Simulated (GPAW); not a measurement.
Planning a run of GPAW 26.7.0 on CaF2 (Fluorite). The input:

```python
import json
import numpy as np
from gpaw.mpi import world
from gpaw import GPAW

calc = GPAW('gs.gpw').fixed_density(kpts={'size': (6, 6, 6), 'gamma': True},
    parallel={'domain': 1, 'band': 1},
    txt='nscf.txt')
calc.diagonalize_full_hamiltonian(nbands=224)
calc.write('full.gpw', mode='all')
res = {}
kpts = calc.get_ibz_k_points()
res['kpts'] = kpts
res['eigenvalues'] = [calc.get_eigenvalues(kpt=k) for k in range(len(kpts))]
res['n_electrons'] = calc.get_number_of_electrons()

if world.rank == 0:
    with open('result.json', 'w') as f:
        json.dump(res, f, default=lambda x: x.tolist())
```

```sh
mpirun -n 8 gpaw python run.py
```

The stored states that it reads are on a 6×6×6 mesh. The structure is cubic, space group Fm-3m (No. 225). The conventional cell has a = 5.462 Å, b = 5.462 Å, c = 5.462 Å, α = 90.00°, β = 90.00°, γ = 90.00°. Nearest to Ca lie 8 F at 2.37 Å. Nearest to F lie 4 Ca at 2.37 Å. Farther neighbours and most contacts between anions are not listed.

**Question.** How long will it take on 8 MPI ranks of AMD EPYC 7R43, shared host, and how much memory?

It took 22 s; on shared hardware allow 11 s to 43 s. Peak host memory was 2.4 GiB.

[Paths, hosts, dates, memory and timing lines, banners, echoed tables and standing remarks are left out of the program output.]

[Logs are printed without paths, hosts, clocks, repeated set-up lines and the standing remarks that a program may print on its own settings, such as how far it seeks lower states.]

[Runs of the session that timed out or met a known fault of the program may be left out.]

[Hosts, paths, dates, database ids (printed as entryN), source tags and the programs' standing remarks are cut or masked in the printed files.]
